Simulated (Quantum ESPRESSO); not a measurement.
# C (Diamond) under uniaxial strain along [110], part 2 of 3

How do the gap, the valleys and the masses of C (Diamond) change under stress along [110]? The cell was relaxed beforehand at this level; its volume lies 1.1 % under that of the starting entry.

Quantum ESPRESSO 7.5; DFT PBEsol, scalar-relativistic, plane waves, GBRV ultrasoft pseudopotentials.

So far, gap (eV): step 4 (band edges, strain +0 %) 4.03; step 6 (strain -0.005) 3.99; step 8 (strain 0.005) 3.94.

### 9. Cell, strain -1 %

Contents of relax.in:

```
 &control
    calculation='relax',
    prefix='x',
    outdir='./tmp',
    pseudo_dir='./pseudo',
    tprnfor=.true.,
    tstress=.true.,
    forc_conv_thr=1.5d-04,
    etot_conv_thr=1.0d-06,
    nstep=40,
 /
 &system
    ibrav=0,
    nat=2,
    ntyp=1,
    ecutwfc=45.0,
    ecutrho=270.0,
    occupations='smearing',
    smearing='gaussian',
    degauss=0.001,
 /
 &electrons
    conv_thr=1.0d-10,
    mixing_beta=0.7,
    electron_maxstep=100,
 /
 &ions
 /
ATOMIC_SPECIES
 C      12.0110  C.upf
CELL_PARAMETERS angstrom
    -0.008979575    1.768258437    1.779411748
     1.768258437   -0.008979575    1.779411748
     1.759278861    1.759278861    0.000000000
ATOMIC_POSITIONS crystal
 C      0.500000000   0.500000000   0.500000000
 C      0.750000000   0.750000000   0.750000000
K_POINTS automatic
 8 8 8 0 0 0
```

Command:

```sh
$ OMP_NUM_THREADS=1 mpirun -n 3 pw.x -nk 3 -in relax.in > relax.out
```

Log:

```text
[banner, memory and clock lines left out]
Program PWSCF v.7.5

     Message from routine setup:
     using ibrav=0 with symmetry is DISCOURAGED, use correct ibrav instead

     G-vector sticks info

     bravais-lattice index     =            0
     lattice parameter (alat)  =       4.7406  a.u.
     unit-cell volume          =      75.0902 (a.u.)^3
     number of atoms/cell      =            2
     number of atomic types    =            1
[...]
bfgs converged in   3 scf cycles and   2 bfgs steps
     (criteria: energy <  1.0E-06 Ry, force <  1.5E-04 Ry/Bohr)

     End of BFGS Geometry Optimization

     Final energy             =     -22.9472090097 Ry

     File ./tmp/x.bfgs deleted, as requested
Begin final coordinates

ATOMIC_POSITIONS (crystal)
C                0.4998334633        0.4998334633        0.5001665367
C                0.7501665367        0.7501665367        0.7498334633
End final coordinates

     XML data file, charge density, pseudopotentials, collected wavefunctions
[key lines of the parts left out:]
!    total energy              =     -22.94720901 Ry
the Fermi energy is    16.2204 ev
convergence has been achieved in   4 iterations
```

Wall time 6.2 s (3 MPI ranks of Intel Xeon at 2.80GHz (Skylake/Cascade Lake), shared host); peak memory 0.21 GiB; 18 s of CPU time.

Hardly anything moved in the relaxation; the energy changed by under 0.2 meV an atom.

With a free strain of +0.01 % and +0.13 %, built into this cell, the stress on the free axes is gone.

### 10. Band edges, strain -1 %

Contents of bands.in:

```
 &control
  verbosity = 'high'
    calculation='bands',
    prefix='x',
    outdir='./tmp',
    pseudo_dir='./pseudo',
 /
 &system
  nbnd = 12
    ibrav=0,
    nat=2,
    ntyp=1,
    ecutwfc=45.0,
    ecutrho=270.0,
    occupations='smearing',
    smearing='gaussian',
    degauss=0.001,
 /
 &electrons
  diago_full_acc = .true.
  diago_thr_init = 1.0d-9
    conv_thr=1.0d-10,
    mixing_beta=0.7,
    electron_maxstep=100,
 /
 ATOMIC_SPECIES
 C      12.0110  C.upf
CELL_PARAMETERS angstrom
    -0.008979575    1.768258437    1.779411748
     1.768258437   -0.008979575    1.779411748
     1.759278861    1.759278861    0.000000000
ATOMIC_POSITIONS crystal
 C      0.499833463   0.499833463   0.500166537
 C      0.750166537   0.750166537   0.749833463
K_POINTS crystal
 318
   0.001080708  0.367546859  0.368627568 1
   0.001023543  0.378803942  0.379827485 1
   0.012337791  0.367489694  0.379827485 1
   0.012408795  0.378874947  0.368627568 1
   0.009000246  0.375466397  0.384466643 1
  -0.006919673  0.375547241  0.368627568 1
   0.009050453  0.383516986  0.376547105 1
  -0.006969881  0.367496652  0.376547105 1
      [... 310 more points cut here ...]
```

Command:

```sh
$ OMP_NUM_THREADS=1 mpirun -n 3 pw.x -nk 3 -in bands.in > bands.out
```

Log:

```text
[banner, memory and clock lines left out]
Program PWSCF v.7.5

     Atomic positions and unit cell read from directory:
     ./tmp/x.save/

     Message from routine setup:
     using ibrav=0 with symmetry is DISCOURAGED, use correct ibrav instead

     G-vector sticks info

     bravais-lattice index     =            0
     lattice parameter (alat)  =       4.7406  a.u.
     unit-cell volume          =      75.0902 (a.u.)^3
     number of atoms/cell      =            2
     number of atomic types    =            1
     number of electrons       =         8.00
[...]
35.9643  37.2853  47.1146  47.8196

          k = 0.5215 0.0202-0.0000 (   385 PWs)   bands (ev):

    -3.1213   5.3222   7.8163   7.8476  17.7056  20.4444  28.7482  28.8737
    35.8370  37.2164  46.5500  48.0988

          k = 0.5215 0.0042 0.0160 (   384 PWs)   bands (ev):

    -3.1242   5.3294   7.8240   7.8333  17.7058  20.4452  28.7250  28.9223
    35.8236  37.2114  46.6171  47.9945

     [... levels at further points cut ...]
          k = 0.0195-0.0174-0.0184 (   369 PWs)   bands (ev):

    -8.0708  13.5047  13.6171  13.7014  19.1810  19.3847  19.4346  27.5247
    32.9333  39.6205  39.9773  41.0126

     XML data file, pseudopotentials, collected wavefunctions
```

Run time: 7.8 s. Hardware: 3 MPI ranks; peak memory 0.21 GiB; 23 s of CPU time.

Principal masses from central differences at 0.008 and 0.03 1/Å; none where several bands meet, where no mass tensor could be fitted or where the gap at the point is too small for a parabola; 0.04 and 0.08 1/Å away from Γ, extrapolated to zero step, since the plane-wave count jumps with k; further search points (duplicates, points on the flank of a listed extremum, points without a mass tensor) are left out. Band extrema:

| band | point | k1 | k2 | k3 | valleys in the zone | degeneracy | E - E_VBM (eV) | direct gap there (eV) | m1 (m_e) | m2 (m_e) | m3 (m_e) | DOS mass of one valley (m_e) | conductivity mass (m_e) | non-parabolicity (1/eV) |
| --- | --- | --- | --- | --- | --- | --- | --- | --- | --- | --- | --- | --- | --- | --- |
| conduction | (0,0.37,0.37) | 0.0011 | 0.3675 | 0.3686 | 4 | 1 | 3.948 | 9.84 | 0.285 | 0.286 | 1.63 | 0.51 | 0.394 | - |
| conduction | (0.37,0.37,0) | 0.3685 | 0.3685 | 0 | 2 | 1 | 4.086 | 9.798 | 0.26 | 0.318 | 1.69 | 0.519 | 0.396 | - |
| valence | Γ | 0 | 0 | 0 | 1 | 1 | 0 | 5.368 | 0.206 | 0.292 | 2.47 | 0.53 | 0.346 | - |

The gap is 3.948 eV, -87 meV against the first member of the series.

### 11. Cell, strain +1 %

relax.in: that of step 9 with these lines changed.

```diff
@@ -31,5 +31,5 @@
 CELL_PARAMETERS angstrom
-    -0.008979575    1.768258437    1.779411748
-     1.768258437   -0.008979575    1.779411748
-     1.759278861    1.759278861    0.000000000
+     0.008950331    1.785869517    1.774814653
+     1.785869517    0.008950331    1.774814653
+     1.794819849    1.794819849    0.000000000
 ATOMIC_POSITIONS crystal
```

Command:

```sh
$ OMP_NUM_THREADS=1 mpirun -n 3 pw.x -nk 3 -in relax.in > relax.out
```

Log:

```text
[banner, memory and clock lines left out]
Program PWSCF v.7.5

     Message from routine setup:
     using ibrav=0 with symmetry is DISCOURAGED, use correct ibrav instead

     G-vector sticks info

     bravais-lattice index     =            0
     lattice parameter (alat)  =       4.7580  a.u.
     unit-cell volume          =      76.3956 (a.u.)^3
     number of atoms/cell      =            2
     number of atomic types    =            1
[...]
bfgs converged in   3 scf cycles and   2 bfgs steps
     (criteria: energy <  1.0E-06 Ry, force <  1.5E-04 Ry/Bohr)

     End of BFGS Geometry Optimization

     Final energy             =     -22.9472549852 Ry

     File ./tmp/x.bfgs deleted, as requested
Begin final coordinates

ATOMIC_POSITIONS (crystal)
C                0.5001393597        0.5001393597        0.4998606403
C                0.7498606403        0.7498606403        0.7501393597
End final coordinates

     XML data file, charge density, pseudopotentials, collected wavefunctions
[key lines of the parts left out:]
!    total energy              =     -22.94725499 Ry
the Fermi energy is    15.8527 ev
convergence has been achieved in   4 iterations
```

Run time: 6.6 s. Hardware: 3 MPI ranks; peak memory 0.21 GiB.

With a free strain of -0.01 % and -0.13 %, built into this cell, the stress on the free axes is gone.

### 12. Band edges, strain +1 %

Contents of bands.in:

```
 &control
  verbosity = 'high'
    calculation='bands',
    prefix='x',
    outdir='./tmp',
    pseudo_dir='./pseudo',
 /
 &system
  nbnd = 12
    ibrav=0,
    nat=2,
    ntyp=1,
    ecutwfc=45.0,
    ecutrho=270.0,
    occupations='smearing',
    smearing='gaussian',
    degauss=0.001,
 /
 &electrons
  diago_full_acc = .true.
  diago_thr_init = 1.0d-9
    conv_thr=1.0d-10,
    mixing_beta=0.7,
    electron_maxstep=100,
 /
 ATOMIC_SPECIES
 C      12.0110  C.upf
CELL_PARAMETERS angstrom
     0.008950331    1.785869517    1.774814653
     1.785869517    0.008950331    1.774814653
     1.794819849    1.794819849    0.000000000
ATOMIC_POSITIONS crystal
 C      0.500139360   0.500139360   0.499860640
 C      0.749860640   0.749860640   0.750139360
K_POINTS crystal
 318
  -0.001090804  0.366020185  0.364929381 1
  -0.001033824  0.377389383  0.376355559 1
   0.010278394  0.366077165  0.376355559 1
   0.010208017  0.377319006  0.364929381 1
   0.006988724  0.374099713  0.381088437 1
  -0.009089751  0.374019132  0.364929381 1
   0.006938960  0.382048895  0.373008909 1
  -0.009039986  0.366069949  0.373008909 1
      [... 310 more points cut here ...]
```

Command:

```sh
$ OMP_NUM_THREADS=1 mpirun -n 3 pw.x -nk 3 -in bands.in > bands.out
```

Log:

```text
[banner, memory and clock lines left out]
Program PWSCF v.7.5

     Atomic positions and unit cell read from directory:
     ./tmp/x.save/

     Message from routine setup:
     using ibrav=0 with symmetry is DISCOURAGED, use correct ibrav instead

     G-vector sticks info

     bravais-lattice index     =            0
     lattice parameter (alat)  =       4.7580  a.u.
     unit-cell volume          =      76.3956 (a.u.)^3
     number of atoms/cell      =            2
     number of atomic types    =            1
     number of electrons       =         8.00
[...]
35.2098  36.6124  46.5872  47.2406

          k = 0.5161 0.0119 0.0000 (   389 PWs)   bands (ev):

    -3.3456   5.0562   7.6754   7.6844  17.4531  20.1875  28.1692  28.3345
    35.0481  36.5363  46.1692  47.4240

          k = 0.5161-0.0041 0.0160 (   388 PWs)   bands (ev):

    -3.3427   5.0494   7.6703   7.6958  17.4529  20.1869  28.1631  28.3155
    35.0630  36.5409  46.0921  47.4802

     [... levels at further points cut ...]
          k = 0.0244-0.0126-0.0185 (   388 PWs)   bands (ev):

    -8.1500  13.2295  13.2724  13.3738  18.8452  18.9204  19.1522  26.8200
    32.3991  39.0079  39.5017  40.6216

     XML data file, pseudopotentials, collected wavefunctions
```

Run time: 8.4 s. Hardware: 3 MPI ranks; peak memory 0.21 GiB; 24 s of CPU time.

Principal masses from central differences at 0.008 and 0.03 1/Å; none where several bands meet, where no mass tensor could be fitted or where the gap at the point is too small for a parabola; 0.04 and 0.08 1/Å away from Γ, extrapolated to zero step, since the plane-wave count jumps with k; further search points (duplicates, points on the flank of a listed extremum, points without a mass tensor) are left out. Band extrema:

```
      band          point       k1      k2      k3  valleys in the zone  degeneracy  E - E_VBM (eV)  direct gap there (eV)  m1 (m_e)  m2 (m_e)  m3 (m_e)  DOS mass of one valley (m_e)  conductivity mass (m_e)  non-parabolicity (1/eV)
conduction  (0,0.37,0.36)  -0.0011   0.366  0.3649                    4           1           4.005                  9.733     0.285     0.286      1.62                          0.51                    0.394                        -
conduction  (0.37,0.37,0)   0.3697  0.3697       0                    2           1           3.845                  9.599     0.262     0.316      1.65                         0.515                    0.396                        -
   valence              Γ        0       0       0                    1           1               0                   5.37     0.272       0.3     0.528                         0.351                    0.337                        -
```

The gap is 3.845 eV, -189 meV against the first member of the series.

### 13. Cell, strain -1.5 %

relax.in: that of step 11 with these lines changed.

```diff
@@ -31,5 +31,5 @@
 CELL_PARAMETERS angstrom
-     0.008950331    1.785869517    1.774814653
-     1.785869517    0.008950331    1.774814653
-     1.794819849    1.794819849    0.000000000
+    -0.013451528    1.763845143    1.780590181
+     1.763845143   -0.013451528    1.780590181
+     1.750393615    1.750393615    0.000000000
 ATOMIC_POSITIONS crystal
```

Command:

```sh
$ OMP_NUM_THREADS=1 mpirun -n 3 pw.x -nk 3 -in relax.in > relax.out
```

Log:

```text
[banner, memory and clock lines left out]
Program PWSCF v.7.5

     Message from routine setup:
     using ibrav=0 with symmetry is DISCOURAGED, use correct ibrav instead

     G-vector sticks info

     bravais-lattice index     =            0
     lattice parameter (alat)  =       4.7363  a.u.
     unit-cell volume          =      74.7629 (a.u.)^3
     number of atoms/cell      =            2
     number of atomic types    =            1
[...]
bfgs converged in   4 scf cycles and   3 bfgs steps
     (criteria: energy <  1.0E-06 Ry, force <  1.5E-04 Ry/Bohr)

     End of BFGS Geometry Optimization

     Final energy             =     -22.9468112402 Ry

     File ./tmp/x.bfgs deleted, as requested
Begin final coordinates

ATOMIC_POSITIONS (crystal)
C                0.4997402136        0.4997402136        0.5002597864
C                0.7502597864        0.7502597864        0.7497402136
End final coordinates

     XML data file, charge density, pseudopotentials, collected wavefunctions
[key lines of the parts left out:]
!    total energy              =     -22.94681124 Ry
the Fermi energy is    16.3167 ev
convergence has been achieved in   1 iterations
```

Run time: 7 s. Hardware: 3 MPI ranks; peak memory 0.21 GiB.

With a free strain of +0.01 % and +0.20 %, built into this cell, the stress on the free axes is gone.

### 14. Band edges, strain -1.5 %

Contents of bands.in:

```
 &control
  verbosity = 'high'
    calculation='bands',
    prefix='x',
    outdir='./tmp',
    pseudo_dir='./pseudo',
 /
 &system
  nbnd = 12
    ibrav=0,
    nat=2,
    ntyp=1,
    ecutwfc=45.0,
    ecutrho=270.0,
    occupations='smearing',
    smearing='gaussian',
    degauss=0.001,
 /
 &electrons
  diago_full_acc = .true.
  diago_thr_init = 1.0d-9
    conv_thr=1.0d-10,
    mixing_beta=0.7,
    electron_maxstep=100,
 /
 ATOMIC_SPECIES
 C      12.0110  C.upf
CELL_PARAMETERS angstrom
    -0.013451528    1.763845143    1.780590181
     1.763845143   -0.013451528    1.780590181
     1.750393615    1.750393615    0.000000000
ATOMIC_POSITIONS crystal
 C      0.499740214   0.499740214   0.500259786
 C      0.750259786   0.750259786   0.749740214
K_POINTS crystal
 318
   0.001614391  0.367925291  0.369539682 1
   0.001528756  0.379154278  0.380683033 1
   0.012843378  0.367839656  0.380683033 1
   0.012949980  0.379260880  0.369539682 1
   0.009493931  0.375804830  0.385298761 1
  -0.006386255  0.375925937  0.369539682 1
   0.009569310  0.383880855  0.377419221 1
  -0.006461634  0.367849911  0.377419221 1
      [... 310 more points cut here ...]
```

Command:

```sh
$ OMP_NUM_THREADS=1 mpirun -n 3 pw.x -nk 3 -in bands.in > bands.out
```

Log:

```text
[banner, memory and clock lines left out]
Program PWSCF v.7.5

     Atomic positions and unit cell read from directory:
     ./tmp/x.save/

     Message from routine setup:
     using ibrav=0 with symmetry is DISCOURAGED, use correct ibrav instead

     G-vector sticks info

     bravais-lattice index     =            0
     lattice parameter (alat)  =       4.7363  a.u.
     unit-cell volume          =      74.7629 (a.u.)^3
     number of atoms/cell      =            2
     number of atomic types    =            1
     number of electrons       =         8.00
[...]
36.1625  37.4597  47.2175  47.9616

          k = 0.5229 0.0222 0.0000 (   383 PWs)   bands (ev):

    -3.0634   5.3899   7.8511   7.8935  17.7707  20.5100  28.8459  29.0454
    36.0425  37.3927  46.6405  48.2693

          k = 0.5229 0.0063 0.0160 (   383 PWs)   bands (ev):

    -3.0678   5.4007   7.8582   7.8763  17.7710  20.5112  28.8218  29.1072
    36.0233  37.3851  46.7372  48.1111

     [... levels at further points cut ...]
          k = 0.0238-0.0130-0.0184 (   363 PWs)   bands (ev):

    -8.0494  13.5533  13.6876  13.8090  19.1925  19.5028  19.5904  27.7131
    33.0754  39.6332  40.1797  41.1532

     XML data file, pseudopotentials, collected wavefunctions
```

Elapsed: 7.2 s, on 3 MPI ranks; peak memory 0.21 GiB.

Principal masses from central differences at 0.008 and 0.03 1/Å; none where several bands meet, where no mass tensor could be fitted or where the gap at the point is too small for a parabola; 0.04 and 0.08 1/Å away from Γ, extrapolated to zero step, since the plane-wave count jumps with k; further search points (duplicates, points on the flank of a listed extremum, points without a mass tensor) are left out. Band extrema:

```
      band          point      k1      k2      k3  valleys in the zone  degeneracy  E - E_VBM (eV)  direct gap there (eV)  m1 (m_e)  m2 (m_e)  m3 (m_e)  DOS mass of one valley (m_e)  conductivity mass (m_e)  non-parabolicity (1/eV)
conduction  (0,0.37,0.37)  0.0016  0.3679  0.3695                    4           1           3.901                  9.862     0.285     0.287      1.62                         0.509                    0.394                        -
conduction  (0.37,0.37,0)  0.3715  0.3715       0                    2           1           4.098                  9.806     0.248      0.34      1.77                         0.531                    0.398                        -
   valence              Γ       0       0       0                    1           1               0                  5.264     0.198     0.287      2.09                         0.491                    0.333                        -
```

The gap is 3.901 eV, -134 meV against the first member of the series.

### 15. Cell, strain +1.5 %

relax.in: that of step 13 with these lines changed.

```diff
@@ -31,5 +31,5 @@
 CELL_PARAMETERS angstrom
-    -0.013451528    1.763845143    1.780590181
-     1.763845143   -0.013451528    1.780590181
-     1.750393615    1.750393615    0.000000000
+     0.013440259    1.790264836    1.773688571
+     1.790264836    0.013440259    1.773688571
+     1.803705095    1.803705095    0.000000000
 ATOMIC_POSITIONS crystal
```

Command:

```sh
$ OMP_NUM_THREADS=1 mpirun -n 3 pw.x -nk 3 -in relax.in > relax.out
```

Log:

```text
[banner, memory and clock lines left out]
Program PWSCF v.7.5

     Message from routine setup:
     using ibrav=0 with symmetry is DISCOURAGED, use correct ibrav instead

     G-vector sticks info

     bravais-lattice index     =            0
     lattice parameter (alat)  =       4.7624  a.u.
     unit-cell volume          =      76.7210 (a.u.)^3
     number of atoms/cell      =            2
     number of atomic types    =            1
[...]
bfgs converged in   3 scf cycles and   2 bfgs steps
     (criteria: energy <  1.0E-06 Ry, force <  1.5E-04 Ry/Bohr)

     End of BFGS Geometry Optimization

     Final energy             =     -22.9469040202 Ry

     File ./tmp/x.bfgs deleted, as requested
Begin final coordinates

ATOMIC_POSITIONS (crystal)
C                0.5001987849        0.5001987849        0.4998012151
C                0.7498012151        0.7498012151        0.7501987849
End final coordinates

     XML data file, charge density, pseudopotentials, collected wavefunctions
[key lines of the parts left out:]
!    total energy              =     -22.94690402 Ry
the Fermi energy is    15.7687 ev
convergence has been achieved in   4 iterations
```

The job ended after 7.5 s (3 MPI ranks; peak memory 0.21 GiB; 22 s of CPU time).

With a free strain of -0.01 % and -0.19 %, built into this cell, the stress on the free axes is gone.

(Continued in part 3 of 3.)

[Launcher and loader lines and one remark on files are left out of these logs.]

[Logs are printed without paths, hosts, clocks, repeated set-up lines and the standing remarks that a program may print on its own settings, such as how far it seeks lower states.]

[Hosts, paths, dates, database ids (printed as entryN), source tags and the programs' standing remarks are cut or masked in the printed files.]
